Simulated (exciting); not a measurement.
Consider K2HfF6, space group P-62m.

```cif
data_structure
_symmetry_space_group_name_H-M 'P 1'
_symmetry_Int_Tables_number 1
_cell_length_a 6.5204
_cell_length_b 6.5204
_cell_length_c 3.5002
_cell_angle_alpha 90.000
_cell_angle_beta 90.000
_cell_angle_gamma 120.000
_cell_volume 128.88
loop_
_atom_site_label
_atom_site_type_symbol
_atom_site_fract_x
_atom_site_fract_y
_atom_site_fract_z
_atom_site_occupancy
Hf1 Hf 0.00000 0.00000 0.00000 1
K2 K 0.33333 0.66667 0.50000 1
K3 K 0.66667 0.33333 0.50000 1
F4 F 0.00000 0.68180 0.00000 1
F5 F 0.31820 0.31820 0.00000 1
F6 F 0.68180 0.00000 0.00000 1
F7 F 0.21636 0.00000 0.50000 1
F8 F 0.78364 0.78364 0.50000 1
F9 F 0.00000 0.21636 0.50000 1
```

Absorber: atom 7, with 2 Hf at 2.25 Å and 2 K at 2.64 Å (distorted tetrahedral, site symmetry m2m). Method: exciting, all-electron LAPW+lo, LDA, exchange and screened direct term (singlet BSE), 2×2×4 shifted k points, 58 conduction bands, |G+q| up to 3 bohr⁻¹, full RPA screening with nempty = 92, Lorentzian half width 0.45 eV.

Q: What does the F K spectrum look like, and is there a bound core exciton?

Bound core exciton? Yes on this mesh: the first bright state (over 5 % of the brightest) lies at -2.21 eV from the Kohn–Sham onset and at -2.71 eV from the lowest bare transition of its own mesh. Maxima (height): -1.7 eV (1.00), 1.4 eV (0.33), 4.6 eV (0.29), 8.3 eV (0.29), 9.6 eV (0.29) and 15.3 eV (0.17).

Energy from the Kohn–Sham onset, core level to the lowest empty state found on the meshes used; Im ε in relative units:

| E (eV) | Im ε |
| --- | --- |
| -5.5 | 0.02 |
| -5.0 | 0.03 |
| -4.5 | 0.04 |
| -4.0 | 0.05 |
| -3.5 | 0.08 |
| -3.0 | 0.15 |
| -2.5 | 0.34 |
| -2.0 | 0.75 |
| -1.5 | 0.91 |
| -1.0 | 0.43 |
| -0.5 | 0.24 |
| 0.0 | 0.22 |
| 0.5 | 0.23 |
| 1.0 | 0.27 |
| 1.5 | 0.33 |
| 2.0 | 0.30 |
| 2.5 | 0.26 |
| 3.0 | 0.23 |
| 3.5 | 0.22 |
| 4.0 | 0.21 |
| 4.5 | 0.28 |
| 5.0 | 0.28 |
| 5.5 | 0.24 |
| 6.0 | 0.17 |
| 6.5 | 0.15 |
| 7.0 | 0.17 |
| 7.5 | 0.24 |
| 8.0 | 0.27 |
| 8.5 | 0.29 |
| 9.0 | 0.25 |
| 9.5 | 0.28 |
| 10.0 | 0.26 |
| 10.5 | 0.23 |
| 11.0 | 0.21 |
| 11.5 | 0.21 |
| 12.0 | 0.18 |
| 12.5 | 0.17 |
| 13.0 | 0.15 |
| 13.5 | 0.12 |
| 14.0 | 0.10 |
| 14.5 | 0.12 |
| 15.0 | 0.17 |
| 15.5 | 0.17 |
| 16.0 | 0.17 |
| 16.5 | 0.16 |
| 17.0 | 0.16 |
| 17.5 | 0.16 |
| 18.0 | 0.14 |
| 18.5 | 0.12 |
| 19.0 | 0.10 |
| 19.5 | 0.08 |
| 20.0 | 0.07 |
| 20.5 | 0.07 |
| 21.0 | 0.07 |
| 21.5 | 0.07 |
| 22.0 | 0.06 |

Binding energies aren't converged on 16 k points, and fine structure above the first lines is partly noise of the mesh. The kernel cutoff is low for a compact core orbital, so the effect of exchange is a lower bound. The zero comes from the unshifted 3×3×4 ground-state mesh; it is exact only where the band minimum lies on that mesh. The structure is a Materials Project entry, computed there, and may be a hypothetical form.

Wall times in the study that this comes from, which may hold more runs than are used here (exciting, LDA, LAPW, K2HfF6, 9 atoms), all on 2 MPI ranks of Arm Neoverse V2, shared host:

| run | k-mesh | empty bands | runs | wall time |
| --- | --- | --- | --- | --- |
| SCF | 3×3×4 | – | 2 | 4 to 4.5 min each |
| core-level BSE | 2×2×4 | 58 | 1 | 20 min |

Each time is that of one step. Some steps read the files of earlier runs, which need not all be listed here.

[Banner, clock and machine lines of the logs are left out without a mark of their own.]

[Logs are printed without paths, hosts, clocks, repeated set-up lines and the standing remarks that a program may print on its own settings, such as how far it seeks lower states.]

[Hosts, paths, dates, database ids (printed as entryN), source tags and the programs' standing remarks are cut or masked in the printed files.]
